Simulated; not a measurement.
# SnO2 (P4_2/mnm):V_O (site 1), thermodynamic levels from a 54-atom cell

Wanted: the transition levels of a vacancy in SnO2 (P4_2/mnm), from a cell of 54 host atoms with 1 O taken out.

Program: an electronic-structure code. Level of theory: place-levels on r2SCAN runs: charge-transition levels and formation energies with image-charge correction and potential alignment at the atomic sites; PAW set soft_1. Results are calculated unless marked as measured.

**Measured values to reproduce.**

“Study on the Photocatalytic Properties of Flower-Shaped SnO2” (2022, pmc:9565917) quotes from earlier work for SnO2, rutile (bulk crystal): band gap (experimental gap quoted from earlier work) 3.6 eV [literature value quoted in passing in the paper's theory part; sample, method and …].

## (1) The structure

The cell holds 53 atoms: 18 Sn and 35 O. Cell: a = 10.639 Å, b = 6.728 Å, c = 9.602 Å, α = 90.0°, β = 90.0°, γ = 108.4°. It derives from SnO2 (space group P4_2/mnm). Nearest the centre at fractional (0.667, 0.527, 0.500): Sn21 at 2.06 Å, Sn24 at 2.07 Å, Sn41 at 2.07 Å, O27 at 2.61 Å, O35 at 2.92 Å, O53 at 2.92 Å, O50 at 2.92 Å, O32 at 2.92 Å.

As a file:

```xyz
53
Lattice="9.5155 4.7578 0.0000 -4.7578 4.7578 0.0000 0.0000 0.0000 9.6020" Properties=species:S:1:pos:R:3 pbc="T T T"
Sn   -2.3789    2.3789    1.6003
Sn    2.3789    2.3789    1.6003
Sn    2.3789    7.1366    1.6003
Sn    0.0000    0.0000    0.0000
Sn    0.0000    4.7578    0.0000
Sn    4.7578    4.7578    0.0000
O    -3.8345    3.8345    1.6003
O     0.9233    3.8345    1.6003
O     5.6810    3.8345    1.6003
O    -0.9233    0.9233    1.6003
O    -0.9233    5.6810    1.6003
O     3.8345    5.6810    1.6003
O     1.4556    1.4556    0.0000
O     1.4556    6.2134    0.0000
O     6.2134    6.2134    0.0000
O    -1.4556    3.3022    0.0000
O     3.3022    3.3022    0.0000
O     3.3022    8.0599    0.0000
Sn   -2.3789    2.3789    4.8010
Sn    2.3789    2.3789    4.8010
Sn    2.3789    7.1366    4.8010
Sn    0.0000    0.0000    3.2007
Sn    0.0000    4.7578    3.2007
Sn    4.7578    4.7578    3.2007
O    -3.8345    3.8345    4.8010
O     0.9233    3.8345    4.8010
O     5.6810    3.8345    4.8010
O    -0.9233    0.9233    4.8010
O    -0.9233    5.6810    4.8010
O     1.4556    1.4556    3.2007
O     1.4556    6.2134    3.2007
O     6.2134    6.2134    3.2007
O    -1.4556    3.3022    3.2007
O     3.3022    3.3022    3.2007
O     3.3022    8.0599    3.2007
Sn   -2.3789    2.3789    8.0017
Sn    2.3789    2.3789    8.0017
Sn    2.3789    7.1366    8.0017
Sn    0.0000    0.0000    6.4014
Sn    0.0000    4.7578    6.4014
Sn    4.7578    4.7578    6.4014
O    -3.8345    3.8345    8.0017
O     0.9233    3.8345    8.0017
O     5.6810    3.8345    8.0017
O    -0.9233    0.9233    8.0017
O    -0.9233    5.6810    8.0017
O     3.8345    5.6810    8.0017
O     1.4556    1.4556    6.4014
O     1.4556    6.2134    6.4014
O     6.2134    6.2134    6.4014
O    -1.4556    3.3022    6.4014
O     3.3022    3.3022    6.4014
O     3.3022    8.0599    6.4014
```

Screening for the image-charge correction: ε∞ = (4.60, 4.60, 4.91), ε0 = (13.48, 13.48, 10.42), from a response run on this crystal (DFPT, PBEsol) at that run's own cell.

The cell's shortest repeat is 6.7 Å.

## (2) What was run first

A transition level is the Fermi level at which two charge states cost the same, so each charge needs its own total energy, at its own relaxed structure.

Each atom starts 0.05 Å or so off its site in a random direction: a symmetric start keeps its symmetry, and would miss off-centre moves and Jahn–Teller distortions. Forces are taken at one point at (¼, ¼, ¼). The cell holds 1 electron more than the neutral one, with a uniform background that keeps it neutral on the whole. The electron count is odd, so at least one spin is unpaired; this run locks the moment at 1 μB.

The sampling was tested on the host first: at the k-points planned (1x1x1 shifted 0.25 0.25 0.25) its energy lies -0.001 eV an atom from the dense-mesh value, under the bound of 0.02 eV set for this test; that bounds the host's error, not the defect's.

One of the inputs; charge, spin and start change from state to state.

qm1_M1.relax/input.yaml

```yaml
crystal:
  lattice:
    - [9.51550307, 4.75775154, 0.0]
    - [-4.75775154, 4.75775154, 0.0]
    - [0.0, 0.0, 3.20068146]
  atoms:
    - { symbol: Sn, position: [0.0, 0.5, 0.5] }
    - { symbol: Sn, position: [0.33333333, 0.16666667, 0.5] }
    - { symbol: Sn, position: [0.66666667, 0.83333333, 0.5] }
    - { symbol: Sn, position: [0.0, 0.0, 0.0] }
    - { symbol: Sn, position: [0.33333333, 0.66666667, 0.0] }
    - { symbol: Sn, position: [0.66666667, 0.33333333, 0.0] }
    - { symbol: O, position: [0.0, 0.80594277, 0.5] }
    - { symbol: O, position: [0.33333333, 0.47260943, 0.5] }
    - { symbol: O, position: [0.66666667, 0.1392761, 0.5] }
    - { symbol: O, position: [0.0, 0.19405723, 0.5] }
    - { symbol: O, position: [0.33333333, 0.8607239, 0.5] }
    - { symbol: O, position: [0.66666667, 0.52739057, 0.5] }
    - { symbol: O, position: [0.20396184, 0.10198092, 0.0] }
    - { symbol: O, position: [0.53729518, 0.76864759, 0.0] }
    - { symbol: O, position: [0.87062851, 0.43531426, 0.0] }
    - { symbol: O, position: [0.12937149, 0.56468574, 0.0] }
    - { symbol: O, position: [0.46270482, 0.23135241, 0.0] }
    - { symbol: O, position: [0.79603816, 0.89801908, 0.0] }
  supercell: [1, 1, 3]
  defects: [{ vacancy: 29 }]
total_charge: -1
basis:
  ecutwfc: 500
  xc_grid: 2
hamiltonian:
  xc: r2scan
  pseudopotentials: { kind: paw, paw: { folder: soft_1 } }
kpoints:
  mp_grid: { grid: [1, 1, 1], shift: [0.25, 0.25, 0.25] }
magnetization:
  spin_polarized: true
  initial_magnetization: 1
  spin_locking: { lock_magnetization: hard }
scf:
  occupations: { method: fixed }
  max_iter: 100
output:
  forces: true
  charged_corrections: { epsilon: [4.6, 4.6, 4.91], static_epsilon: [13.48, 13.48, 10.42] }
relax:
  f_tol: 0.02
  max_steps: 80
  random_displacement: { amplitude: 0.05, seed: 1025 }
checkpoint:
  write: "../qm1_M1.relax.run"
  compress: false
  write_wavefunctions: true
  write_every: 100000
```

Started as:

```console
$ dft run input.yaml --threads 4 --pin off --max-ram 15073MiB --backend cpu --events-out ev --progress --plain --runs-dir out
```

Defect states can disperse in a cell of this size, so the energy is taken again at a 2×2×2 shifted mesh, on the relaxed structure.

The run of this state that the levels use, under r2SCAN:

qm1_M1.point/input.yaml

```yaml
crystal:
  checkpoint: "../qm1_M1.relax.run"
  host: checkpoint
total_charge: -1
basis:
  ecutwfc: 500
  xc_grid: 2
hamiltonian:
  xc: r2scan
  pseudopotentials: { kind: paw, paw: { folder: soft_1 } }
kpoints:
  mp_grid: { grid: [2, 2, 2], shift: [0.5, 0.5, 0.5] }
magnetization:
  spin_polarized: true
  initial_magnetization: 1
  spin_locking: { lock_magnetization: hard }
scf:
  occupations: { method: fermi_dirac, width: 0.01 }
  max_iter: 100
output:
  forces: true
  eigenvalues: true
  charged_corrections:
    epsilon: [4.6, 4.6, 4.91]
    static_epsilon: [13.48, 13.48, 10.42]
    defect_position: [0.666667, 0.527391, 0.5]
  eigenstates: { localisation: true }
  populations: true
  efg: {}
  band_densities: [{ bands: [v1, v1] }, { bands: [c1, c1] }]
  write_density: true
  write_potential: true
  volumetric_format: npy
checkpoint:
  read: "../qm1_M1.relax.run"
  write: "../qm1_M1.point.run"
  compress: false
  write_wavefunctions: false
  write_every: 100000
```

Relaxations under r2SCAN at one point at (¼, ¼, ¼); times on 4 threads of Arm Neoverse V2, shared host:

```
charge  moment (μB)  occupations    outcome  steps  largest displacement against the far atoms (Å)     time
    −1            1        fixed  converged      9                                            0.20  5.5 min
     0            0        fixed  converged      6                                            0.07  1.7 min
    +1            1        fixed  converged      4                                            0.10  2.6 min
    +2            0        fixed  converged      5                                            0.25     81 s
```

Single points under r2SCAN at a 2×2×2 shifted mesh; times on 4 threads of Arm Neoverse V2, shared host:

```
charge  moment (μB)  occupations    outcome     time
    −1            1  fermi-dirac  converged  3.8 min
     0            0  fermi-dirac  converged     89 s
    +1            1  fermi-dirac  converged    3 min
    +2            0  fermi-dirac  converged     79 s
```

Distances (Å) from the ideal centre to the nearest atoms after relaxation with r2SCAN:

```
charge  moment (μB)       1.       2.       3.      4.      5.      6.
    −1            1  Sn 1.87  Sn 2.02  Sn 2.02  O 2.76  O 2.89  O 2.92
     0            0  Sn 1.99  Sn 2.00  Sn 2.01  O 2.66  O 2.88  O 2.89
    +1            1  Sn 2.11  Sn 2.13  Sn 2.17  O 2.53  O 2.85  O 2.86
    +2            0  Sn 2.26  Sn 2.26  Sn 2.31  O 2.40  O 2.82  O 2.82
```

## (3) Levels against the band edges, r2SCAN

A charged cell interacts with its images and the background, and its potential has another zero than the host's. place-levels removes the first by a point-charge model, screened by the static dielectric constant since the ions have relaxed around the charge, and the second by comparing potentials at atoms far from the defect.

The host is a run of the defect-free crystal in the same cutoffs, grids and k-points, so that basis and sampling errors cancel in part in the differences. Its band edges come from a run of the primitive cell that searches the zone for them. The host is run in a cell of 18 atoms on a matching mesh. Chemical potentials are energies per atom of O (O2 molecule), run with the same functional and cutoff.

levels.point.yaml

```yaml
host:
  run: host.point.run
  levels_from: { run: edges.point.run }
states: [qm1_M1.point.run, q0.point.run, qp1_M1.point.run, qp2.point.run]
geometry_from:
  qm1_M1.point.run: qm1_M1.relax.run
  q0.point.run: q0.relax.run
  qp1_M1.point.run: qp1_M1.relax.run
  qp2.point.run: qp2.relax.run
  host.point.run: host.relax.run
chemical_potentials:
  O:
    energy: -565.989614
    dataset: <sha256 of the dataset>
epsilon: [4.6, 4.6, 4.91]
static_epsilon: [13.48, 13.48, 10.42]
vertical:
  - { from: qm1_M1.point.run, to: qm1_M1.point_neutral.run }
  - { from: qp1_M1.point.run, to: qp1_M1.point_neutral.run }
  - { from: qp2.point.run, to: qp2.point_neutral.run }
```

Started as:

```console
$ dft place-levels levels.point.yaml -- --threads 4 --pin off --max-ram 15073MiB
```

Output:

```text
[... repeated set-up lines and file paths are left out, and long positions are rounded to six places ...]
(+2/+1) 1.396 eV above the valence edge, 0.399 eV under the conduction edge
(+1/0) 1.511 eV above the valence edge, 0.284 eV under the conduction edge
(0/-1) 2.029 eV above the valence edge (+3.331 eV without the band-filling correction), in the conduction band
formation energy of charge +2: +1.682 eV with the Fermi level at the valence edge
formation energy of charge +1: +3.078 eV with the Fermi level at the valence edge
formation energy of charge 0: +4.589 eV with the Fermi level at the valence edge
formation energy of charge -1: +6.618 eV with the Fermi level at the valence edge
vertical -1 to 0: no energy, since no alignment is typed
  the change from vertical[0].from (qm1_M1.point.run) to vertical[0].to (qm1_M1.point_neutral.run): by its potential at epsilon [4.6, 4.6, 4.91] it stands at 0.670 0.691 0.485, with an rms radius of about 3.3 Å (1.7 2.0 2.0 Å across the planes of the cell's [...]
vertical +1 to 0: no energy, since no alignment is typed
  the change from vertical[1].from (qp1_M1.point.run) to vertical[1].to (qp1_M1.point_neutral.run): by its potential at epsilon [4.6, 4.6, 4.91] it stands at 0.667 0.511 0.500, with an rms radius of about 2.8 Å (1.6 1.5 1.8 Å across the planes of the cell's [...]
vertical +2 to 0: no energy, since no alignment is typed
  the change from vertical[2].from (qp2.point.run) to vertical[2].to (qp2.point_neutral.run): by its potential at epsilon [4.6, 4.6, 4.91] it stands at 0.666 0.503 0.501, with an rms radius of about 3.3 Å (1.9 1.7 2.1 Å across the planes of the cell's [...]
  edges by r2scan of host.levels_from (edges.point.run), its mesh sampled to repeats of 28.55 Å (the valence edge +0.186 eV and the conduction edge -1.118 eV from those of the host's own run), gap 1.795 eV; the host is sampled to repeats of 21.28 Å
  the defect's cells are sampled to repeats of 21.28 Å, like sampling
  charge +2: -128623.3119 eV with its correction of +0.366 eV, at epsilon [13.48, 13.48, 10.42], aligned at sites: -0.1708 eV, mean over 39 atomic sites at or beyond 3.36 Å from the defect at [0.6667, 0.5274, 0.5000], with -0.044713 for the charge's moments [...]
  charge +1: -128612.9820 eV with its correction of +0.043 eV, at epsilon [13.48, 13.48, 10.42], aligned at sites: -0.1334 eV, mean over 39 atomic sites at or beyond 3.36 Å from the defect at [0.6667, 0.5274, 0.5000], with -0.022139 for the charge's moments [...]
  charge 0: +0.000 eV for its dipole among its images, +0.000 omitted
  charge -1: -128590.2719 eV with its correction of +0.211 eV, at epsilon [13.48, 13.48, 10.42], aligned at sites: -0.0337 eV, mean over 39 atomic sites at or beyond 3.36 Å from the defect at [0.6667, 0.5274, 0.5000], with +0.007978 for the charge's moments [...]
  of states[3] (qp2.point.run): it parts from the run at its places by a charge that spreads by about 1.7 Å along one vector (1.1 Å or more is wide), by its potential at epsilon [4.6, 4.6, 4.91], taken for that of held ions (one typed too small widens it), [...]
  of states[2] (qp1_M1.point.run): it parts from the run at its places by a charge that spreads by about 1.5 Å along one vector (1.1 Å or more is wide), by its potential at epsilon [4.6, 4.6, 4.91], taken for that of held ions (one typed too small widens it), [...]
  of states[0] (qm1_M1.point.run): it parts from the run at its places by a charge that spreads by about 2 Å along one vector (1.1 Å or more is wide), by its potential at epsilon [4.6, 4.6, 4.91], taken for that of held ions (one typed too small widens it), [...]
  of vertical[0].from (qm1_M1.point.run): stability_check_not_made; [...]
  of vertical[1].from (qp1_M1.point.run): its displacements don't fall off away from the defect: farther atoms stand 0.017 Å off the host's places. [...]
  of vertical[1].to (qp1_M1.point_neutral.run): its displacements don't fall off away from the defect: farther atoms stand 0.017 Å off the host's places. [...]
  of vertical[2].from (qp2.point.run): its displacements don't fall off away from the defect: farther atoms stand 0.04 Å off the host's places. [...]
  of vertical[2].to (qp2.point_neutral.run): its displacements don't fall off away from the defect: farther atoms stand 0.04 Å off the host's places. [...]
```

Elapsed: 0.41 s, on 4 threads of Arm Neoverse V2, shared host.

(Continued in part 2 of 2.)

[Logs are printed without paths, hosts, clocks, repeated set-up lines and the standing remarks that a program may print on its own settings, such as how far it seeks lower states.]

[Hosts, paths, dates, database ids (printed as entryN), source tags and the programs' standing remarks are cut or masked in the printed files.]

[Where a table of states has a column of steps, it counts the stored structures, which are thinned; the runs took as many ionic steps or more.]

[A defect's name tells the site on which it was built; relaxed atoms can leave that site.]

[For some hosts the program warned that the k-mesh of the response run may be too coarse for force constants and the static dielectric constant; such warnings are not shown here.]
